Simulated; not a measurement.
**What other settings do to the phonons of Li2S (P6_3/mmc)**

Wanted: the effect of changed and faulty phonon settings on Li2S (P6_3/mmc).

Calculated with an electronic-structure code; DFT LDA, scalar-relativistic, plane waves, PAW.

## (1) Starting point

The structure is hexagonal, space group P6_3/mmc (No. 194). The conventional cell has a = 3.817 Å, b = 3.817 Å, c = 6.943 Å, α = 90.00°, β = 90.00°, γ = 120.00°. Nearest to Li lie 1 Li at 2.19 Å and 4 S at 2.38 to 2.46 Å. S has 8 Li at 2.38 to 2.46 Å nearest. Farther neighbours and most contacts between anions are not listed.

## (2) Linear response at the zone centre

The cell comes from relaxations at this level that are not shown. The zone centre is the only wavevector solved here; it holds the modes that light can see, as far as symmetry allows. The response to a homogeneous field gives the Born charges and the dielectric tensor, and its change with displacement the Raman tensors.

input.yaml reads:

```yaml
crystal:
  lattice:
    - [3.8169284002, 0.0, 0.0]
    - [-1.9084642001, 3.305556959, 0.0]
    - [0.0, 0.0, 6.9425495317]
  atoms:
    - { symbol: Li, position: [0.6666666667, 0.3333333333, 0.0923267097] }
    - { symbol: Li, position: [0.6666666667, 0.3333333333, 0.4076732903] }
    - { symbol: Li, position: [0.3333333333, 0.6666666667, 0.9076732903] }
    - { symbol: Li, position: [0.3333333333, 0.6666666667, 0.5923267097] }
    - { symbol: S, position: [0.3333333333, 0.6666666667, 0.25] }
    - { symbol: S, position: [0.6666666667, 0.3333333333, 0.75] }
kpoints:
  mp_grid: { grid: [6, 6, 4] }
hamiltonian:
  xc: lda
scf:
  occupations: { method: fixed }
output:
  eigenvalues: true
phonons:
  method: dfpt
  dielectric: true
  rigid_motions: translations
  raman: true
```

Started as:

```bash
$ dft run input.yaml --threads 4 --pin off --max-ram 7168MiB --backend cpu --events-out ev --progress --plain --runs-dir out
```

Numbers of over 12 decimals in the logs are rounded to 6 here.

The log of the run:

```text
Engine: dft, aarch64-unknown-linux-gnu
Pseudopotentials: kind: paw
Pseudopotential: Li, paw, valence charge 3, recommended cutoff 420 eV (normal), Li.paw
Pseudopotential: S, paw, valence charge 6, recommended cutoff 420 eV (normal), S.paw
Functional definition: SPW92
  exchange = slater_x
  correlation = pw_c
Crystal: 6 atoms, lattice volume = 87.595 Å³
Basis set: ecut = 420 eV, 1727 PW (Γ), exchange–correlation on 54×54×96 points (8 copies of the dense FFT grid, shifted against one another)
Bands: 18, of which v1, the nominal top of the filled ones, is band 12 counted from 1 (11 counted from 0)
Symmetry: 24 space group operations
k-points: 47 of 144 (irreducible under 2 space group operations, time reversal used)
Non-local potential: Li, projectors of the file, l = 0: 3, l = 1: 2, l = 2: 1
Non-local potential: S, projectors of the file, l = 0: 2, l = 1: 2, l = 2: 2
PAW form: soft (Blöchl's): semilocal exchange-correlation on the pseudo side does not see the compensation charge
PAW frozen core: S, regenerated for the run's functional, and the local potential with it (the file was generated under x = pbe(κ = 0.804, μ = 0.219515), c = pbe(β = 0.066725))
PAW one-centre angular grid: Li, 110 points (default); XC on 64 Gauss nodes
PAW one-centre angular grid: S, 110 points (default); XC on 64 Gauss nodes
Initial density: superposition of atomic densities (neutral atoms: chi_scale 0, normalization atom), corrected by the library's trained network
Initial wavefunctions: pseudopotential atomic-orbital guess
Functional: x = slater, c = lda
SCF iter   1: F=—  HF=-2553.071632 eV  |F-HF|=—  |Δ(HF+E_count)|=         —  Δρ=6.19e-3  dr2=2.08e-2  ethr=1.77e-3  ⟨swp⟩=5.2  Hψ=3720  notcnv=0  defer=145
preconditioner: auto → Resta (q_TF=auto, 2.199 Å⁻¹)  ε∞=3.4  [insulator: Δε(μ)=2.696 eV  Ē_g=10.213 eV  n_scr=22 (ndim 8)  ℏωp=15.9 eV  f_vac=0.000  ε∞_Penn≈3.4]
SCF iter   2: F=—  HF=-2553.051897 eV  |F-HF|=—  |Δ(HF+E_count)|=   1.97e-2  Δρ=3.07e-3  dr2=5.06e-3  ethr=8.67e-5  ⟨swp⟩=2.0  Hψ=1870  notcnv=0  defer=186
SCF iter   3: F=—  HF=-2553.047803 eV  |F-HF|=—  |Δ(HF+E_count)|=   4.09e-3  Δρ=4.58e-4  dr2=1.61e-4  ethr=2.11e-5  ⟨swp⟩=2.0  Hψ=1442  notcnv=0  defer=186
SCF iter   4: F=—  HF=-2553.047778 eV  |F-HF|=—  |Δ(HF+E_count)|=   2.51e-5  Δρ=8.89e-5  dr2=6.29e-6  ethr=6.72e-7  ⟨swp⟩=2.2  Hψ=1016  notcnv=0  defer=66
SCF iter   5: F=—  HF=-2553.047777 eV  |F-HF|=—  |Δ(HF+E_count)|=   7.49e-7  Δρ=1.85e-5  dr2=2.13e-7  ethr=2.62e-8  ⟨swp⟩=2.0  Hψ=1137  notcnv=0  defer=64
SCF iter   6: F=—  HF=-2553.047778 eV  |F-HF|=—  |Δ(HF+E_count)|=   8.00e-7  Δρ=3.05e-6  dr2=1.09e-8  ethr=8.86e-10  ⟨swp⟩=1.2  Hψ=806  notcnv=0  defer=64
SCF iter   7: F=—  HF=-2553.047778 eV  |F-HF|=—  |Δ(HF+E_count)|=   7.99e-9  Δρ=6.78e-7  dr2=5.97e-10  ethr=4.52e-11  ⟨swp⟩=2.1  Hψ=900  notcnv=0  defer=64
SCF iter   8: F=-2553.047778 eV  HF=-2553.047778 eV  |F-HF|=1.36e-12  |Δ(HF+E_count)|=  1.92e-10  Δρ=6.78e-8  dr2=2.69e-12  ethr=1.00e-12  ⟨swp⟩=10.3  Hψ=4830  notcnv=0
SCF 1 converged in 8 iterations: F = -2553.047778 eV  dr2 = 2.69e-12
  greatest PAW one-centre occupation: 1.000 electrons in one spin orbital (limit 2), on the Li atom at site 3 (counted from 0), in its partial waves of l = 0
DFPT response loops at Γ: preconditioner auto → Resta (q_TF=auto, 2.199 Å⁻¹)  ε∞=4.7 (no band partly filled); β = 1.00, the filter's whole step (`scf.mixing.beta` (0.50) is not read by the response loops at its default; to damp them type it under 1.00, their step now; it binds the ground state too); Broyden in place of MSR1
── the response to a field inside a basis, on 10×10×6 k-points: an SCF that follows is theirs, and a resumed run solves both again ──
Bands: 13, of which v1, the nominal top of the filled ones, is band 12 counted from 1 (11 counted from 0)
k-points: 90
Initial density: handed on by an earlier stage of this run
Initial wavefunctions: pseudopotential atomic-orbital guess (no wavefunctions were taken with the density)
Eigensolver: Dense (90 Hₖ)
SCF iter   1: F=—  HF=-2553.046576 eV  |F-HF|=—  |Δ(HF+E_count)|=         —  Δρ=9.46e-5  dr2=1.52e-6  ethr=1.00e-1
preconditioner: auto → Resta (q_TF=auto, 2.199 Å⁻¹)  ε∞=4.8  [insulator: Δε(μ)=2.852 eV  Ē_g=8.187 eV  n_scr=22 (ndim 8)  ℏωp=15.9 eV  f_vac=0.000  ε∞_Penn≈4.8]
SCF iter   2: F=—  HF=-2553.046576 eV  |F-HF|=—  |Δ(HF+E_count)|=   7.51e-7  Δρ=5.07e-5  dr2=4.32e-7  ethr=6.33e-9
SCF iter   3: F=—  HF=-2553.046577 eV  |F-HF|=—  |Δ(HF+E_count)|=   3.13e-7  Δρ=1.73e-6  dr2=3.48e-9  ethr=1.80e-9
SCF iter   4: F=—  HF=-2553.046577 eV  |F-HF|=—  |Δ(HF+E_count)|=  9.04e-10  Δρ=7.50e-7  dr2=4.77e-10  ethr=1.45e-11
SCF iter   5: F=-2553.046577 eV  HF=-2553.046577 eV  |F-HF|=2.73e-12  |Δ(HF+E_count)|=  2.35e-10  Δρ=8.77e-8  dr2=9.90e-12  ethr=1.99e-12
SCF 1 converged in 5 iterations: F = -2553.046577 eV  dr2 = 9.90e-12
DFPT response loops at Γ: preconditioner auto → Resta (q_TF=auto, 2.199 Å⁻¹)  ε∞=4.6 (no band partly filled); β = 1.00, the filter's whole step (`scf.mixing.beta` (0.50) is not read by the response loops at its default; to damp them type it under 1.00, their step now; it binds the ground state too); Broyden in place of MSR1
DFPT response loops at Γ: mixed as the last ones told, above
SCF converged after 8 iterations
Free energy (F): -2553.047778 eV
Harris-Foulkes:  -2553.047778 eV  (|F-HF|=1.36e-12)
Internal energy: -2553.047778 eV  (E = F + TS)
E sigma→0 (E₀):  -2553.047778 eV
Fermi energy:    2.948695 eV
--- Per-component energies (eV) ---
  E_band       = -345.868700
  E_kinetic    = 307.959294
  E_local      = -731.513657  (includes V_loc(G=0)·N_el)
  E_nonlocal   = -73.117851
  E_hartree    = 221.674279
  E_xc         = -238.465162
  E_vxc        = -235.402249  (∫ρ·V_xc dr)
  E_paw        = -1212.002443  (= ΣΔE_a)
  E_vpaw       = -57.142912  (= ΣTr[D̂ρ^β])
  E_aug_tail   = 0.000096  (compensation charges beyond the density's cutoff)
  E_ewald      = -827.888730
  E_core_change = 0.306395  (= ΣΔE_core)
  E_smearing   = -0.000000  (= −TS)
  E_closure    = 0.000000  (closes the sum)
  Σ components = -2553.047778   (vs F -2553.047778, Δ=0.00e0)
--- Band table (eV; the first three rows and the last of 47) ---
  k-point 0: bands = [... 8 lower, 2.4187, 2.4187, 2.9487, 2.9487, 6.5024, 7.9112, 8.8002, 9.8928, ... 2 higher]
  k-point 1: bands = [... 8 lower, 2.4893, 2.4893, 2.8632, 2.8632, 7.2357, 8.1081, 8.6008, 9.6690, ... 2 higher]
  k-point 2: bands = [... 8 lower, 2.6688, 2.6688, 2.6688, 2.6688, 8.1438, 8.1438, 9.2108, 9.2108, ... 2 higher]
  k-point 46: bands = [... 8 lower, 0.6953, 1.1029, 1.2802, 1.6471, 6.7237, 7.8325, 8.9182, 9.9655, ... 2 higher]
--- Phonons (Γ-DFPT): 4 representative perturbations + reference, on 47 of 144 k-points (Σ response iterations 12) ---
  k mesh reduced under 2 symmetry operations, with k and −k counted as one. Each operation leaves every solved perturbation unchanged. A smaller set is not considered because the run solves the response to a homogeneous field
  ASR residual: 2.800e-5 → 0.000e0 eV/Å²; symmetrization residual: 4.147e-7 eV/Å²
  ASR residual per site (eV/Å²): 1.17e-5 1.17e-5 1.17e-5 1.17e-5 2.80e-5 2.80e-5
  Γ frequencies (cm⁻¹): 0.00 0.00 0.00 147.27 147.27 202.96 202.96 281.78 316.14 316.14 329.13 329.13 381.10 382.14 382.14 389.16 566.49 606.94
  ε∞ (high-frequency dielectric tensor):
        4.016677     0.000000     0.000000
        0.000000     4.016677     0.000000
        0.000000     0.000000     4.186374
  ε⁰ (static dielectric tensor: ions relaxed, cell fixed):
        7.412329     0.000000     0.000000
        0.000000     7.412329    -0.000000
        0.000000    -0.000000     7.556779
  ε⁰ − ε∞ (ionic part):
        3.395652     0.000000     0.000000
        0.000000     3.395652    -0.000000
        0.000000    -0.000000     3.370405
  softest optical mode at Γ: 147.27 cm⁻¹; the repairs (sum rule, projections) moved no ω² at Γ by more than (0.87 cm⁻¹)²
  Born effective charges Z* (e; rows j = field, columns β = displacement):
    site 0:
         0.85527   -0.00000    0.00000
        -0.00000    0.85527    0.00000
         0.00000    0.00000    1.02719
    site 1:
         0.85527    0.00000    0.00000
        -0.00000    0.85527    0.00000
         0.00000    0.00000    1.02719
    site 2:
         0.85527    0.00000    0.00000
        -0.00000    0.85527    0.00000
         0.00000    0.00000    1.02719
    site 3:
         0.85527    0.00000    0.00000
        -0.00000    0.85527    0.00000
         0.00000    0.00000    1.02719
    site 4:
        -1.71055   -0.00000   -0.00000
         0.00000   -1.71055   -0.00000
        -0.00000   -0.00000   -2.05437
    site 5:
        -1.71055   -0.00000   -0.00000
        -0.00000   -1.71055   -0.00000
        -0.00000   -0.00000   -2.05437
  Z* charge neutrality: 5.372e-4 e pre-enforcement
  solved inside a basis spanned on kpoints, on 10×10×6 k-points transformed towards the longest dipole: ε∞ is read to err by 1.0e-2, Z* by 7.1e-3 e (field_mesh: kpoints solves on kpoints); Z* is corrected for what the basis lacks
  Raman tensors (in the event stream and the table raman_tensors.tsv): an entry may err by 1.8e-3 Å², one of the second-order susceptibility by 6.1e-21 pm/V (basis, points and sum rule); their sum over the sites missed zero by 8.882e-16 Å² ahead of its enforcement
  optical modes at Γ without the LO–TO term, one row a degenerate level:
      ω (cm⁻¹)  modes    IR ((D/Å)²/amu)  static Raman (Å⁴/amu)  depolarisation
        147.27      2             0.0000                 0.2748           0.750
        202.96      2             0.0000                 0.0000               —
        281.78      1             0.0000                 0.0000               —
        316.14      2            27.8760                 0.0000               —
        329.13      2             0.0000                27.2045           0.750
        381.10      1            20.1043                 0.0000               —
        382.14      2             0.0000                36.0586           0.750
        389.16      1             0.0000                 0.0000               —
        566.49      1             0.0000                38.8793           0.090
        606.94      1             0.0000                 0.0000               —
  optical modes at Γ + LO–TO along q̂ = [1.0000, 0.0000, 0.0000]:
      ω (cm⁻¹)  modes    IR ((D/Å)²/amu)  static Raman (Å⁴/amu)  depolarisation
        147.27      2             0.0000                 0.2748           0.750
        202.96      2             0.0000                 0.0000               —
        281.78      1             0.0000                 0.0000               —
        316.14      1            13.9380                 0.0000               —
        329.13      2             0.0000                27.2045           0.750
        381.10      1            20.1043                 0.0000               —
        382.14      2             0.0000                36.0586           0.750
        389.16      1             0.0000                 0.0000               —
        429.46      1            13.9380                 0.0000               —
        566.49      1             0.0000                38.8793           0.090
        606.94      1             0.0000                 0.0000               —
  optical modes at Γ + LO–TO along q̂ = [0.0000, 1.0000, 0.0000]:
      ω (cm⁻¹)  modes    IR ((D/Å)²/amu)  static Raman (Å⁴/amu)  depolarisation
        147.27      2             0.0000                 0.2748           0.750
        202.96      2             0.0000                 0.0000               —
        281.78      1             0.0000                 0.0000               —
        316.14      1            13.9380                 0.0000               —
        329.13      2             0.0000                27.2045           0.750
        381.10      1            20.1043                 0.0000               —
        382.14      2             0.0000                36.0586           0.750
        389.16      1             0.0000                 0.0000               —
        429.46      1            13.9380                 0.0000               —
        566.49      1             0.0000                38.8793           0.090
        606.94      1             0.0000                 0.0000               —
  optical modes at Γ + LO–TO along q̂ = [0.0000, 0.0000, 1.0000]:
      ω (cm⁻¹)  modes    IR ((D/Å)²/amu)  static Raman (Å⁴/amu)  depolarisation
        147.27      2             0.0000                 0.2748           0.750
        202.96      2             0.0000                 0.0000               —
        281.78      1             0.0000                 0.0000               —
        316.14      2            27.8760                 0.0000               —
        329.13      2             0.0000                27.2045           0.750
        382.14      2             0.0000                36.0586           0.750
        389.16      1             0.0000                 0.0000               —
        512.03      1            20.1043                 0.0000               —
        566.49      1             0.0000                38.8793           0.090
        606.94      1             0.0000                 0.0000               —
```

It took 4.5 min on 4 threads of Arm Neoverse N1, shared host; peak memory 1.3 GiB; 18 min of CPU time.

In the SCF lines HF is the Harris–Foulkes energy and dr2 the Hartree energy of the density residual, in eV; the loop may stop once dr2 is under the threshold and the program's other checks hold. Hψ counts applications of the Hamiltonian.

This step gave:

| Property | Result |
| --- | --- |
| gap on the k-mesh | 2.765 eV |
| volume per atom | 14.60 Å³ |
| sum-rule residual before enforcement | 2.80e-5 eV/Å² |
| miss of the charge sum rule | 5.37e-4 e |
| estimated error of the dielectric tensor | 0.01001 |
| estimated error of the Born charges | 0.007145 e |
| point group | 6/mmm |
| highest optical mode at the zone centre (no LO-TO term) | 606.9 cm⁻¹ |
| lowest optical zone-centre mode | 147.3 cm⁻¹ |
| mean high-frequency dielectric constant | 4.073 |
| largest Born charge (third of the trace) | -1.825 e |
| mean static dielectric constant | 7.460 |
| top of the zone-centre spectrum with the field | 606.9 cm⁻¹ |

Without the LO-TO term. Patterns of degenerate modes are one choice out of their space. Modes at Γ, with each element's share of the kinetic energy:

| mode | frequency (cm⁻¹) | symmetry | Li % | S % |
| --- | --- | --- | --- | --- |
| 1 | 0.0 | acoustic | 30 | 70 |
| 2 | 0.0 | acoustic | 30 | 70 |
| 3 | 0.0 | acoustic | 30 | 70 |
| 4 | 147.3 | E2g | 7 | 93 |
| 5 | 147.3 | E2g | 7 | 93 |
| 6 | 203.0 | E2u | 100 | 0 |
| 7 | 203.0 | E2u | 100 | 0 |
| 8 | 281.8 | B1g | 0 | 100 |
| 9 | 316.1 | E1u | 70 | 30 |
| 10 | 316.1 | E1u | 70 | 30 |
| 11 | 329.1 | E1g | 100 | 0 |
| 12 | 329.1 | E1g | 100 | 0 |
| 13 | 381.1 | A2u | 70 | 30 |
| 14 | 382.1 | E2g | 93 | 7 |
| 15 | 382.1 | E2g | 93 | 7 |
| 16 | 389.2 | B1g | 100 | 0 |
| 17 | 566.5 | A1g | 100 | 0 |
| 18 | 606.9 | B2u | 100 | 0 |

Displacements in mode 5 (147.3 cm⁻¹), the largest set to 1:
```
Li1 -0.07 -0.43  0.00
Li2 -0.07 -0.43  0.00
Li3  0.07  0.43  0.00
Li4  0.07  0.43  0.00
S5  -0.16 -1.00  0.00
S6   0.16  1.00  0.00
```

Displacements in mode 11 (329.1 cm⁻¹), the largest set to 1:
```
Li1  0.00  1.00  0.00
Li2  0.00 -1.00  0.00
Li3  0.00 -1.00  0.00
Li4  0.00  1.00  0.00
S5   0.00  0.00  0.00
S6   0.00  0.00  0.00
```

Before it was imposed, the acoustic sum rule was missed by 2.8e-5 eV/Å² and the charge sum rule by 5.4e-4 e. Small misses are needed for a sound result but don't prove that mesh and cutoff are converged. The lowest optical mode is real, 147 cm⁻¹.

## (3) Test: Raman on, field off

The change under test: Raman on, field off. Against the base run the input also has a cap on SCF iterations.

Edit input.yaml of step 2 so:

```diff
@@ -18,2 +18,3 @@
   occupations: { method: fixed }
+  max_iter: 100
 output:
@@ -22,4 +23,3 @@
   method: dfpt
-  dielectric: true
-  rigid_motions: translations
+  dielectric: false
   raman: true
```

The log of the run:

```text
Error: invalid value for `phonons.raman`: set without dielectric: true under method: dfpt — Raman tensors are formed of the response to a field; remove raman, or set dielectric: true
```

Run time: 0.02 s. Hardware: 4 threads; peak memory 0.07 GiB.

The program refused the input before any cycle.

The program's message: “Error: invalid value for `phonons.raman`: set without dielectric: true under method: dfpt — Raman tensors are formed of the response to a field; remove raman, or set dielectric: true”

The fault put into the input: Raman tensors without the field response.

(Part 1 of 2 ends here.)

[Logs are printed without paths, hosts, clocks, repeated set-up lines and the standing remarks that a program may print on its own settings, such as how far it seeks lower states.]

[Hosts, paths, dates, database ids (printed as entryN), source tags and the programs' standing remarks are cut or masked in the printed files.]
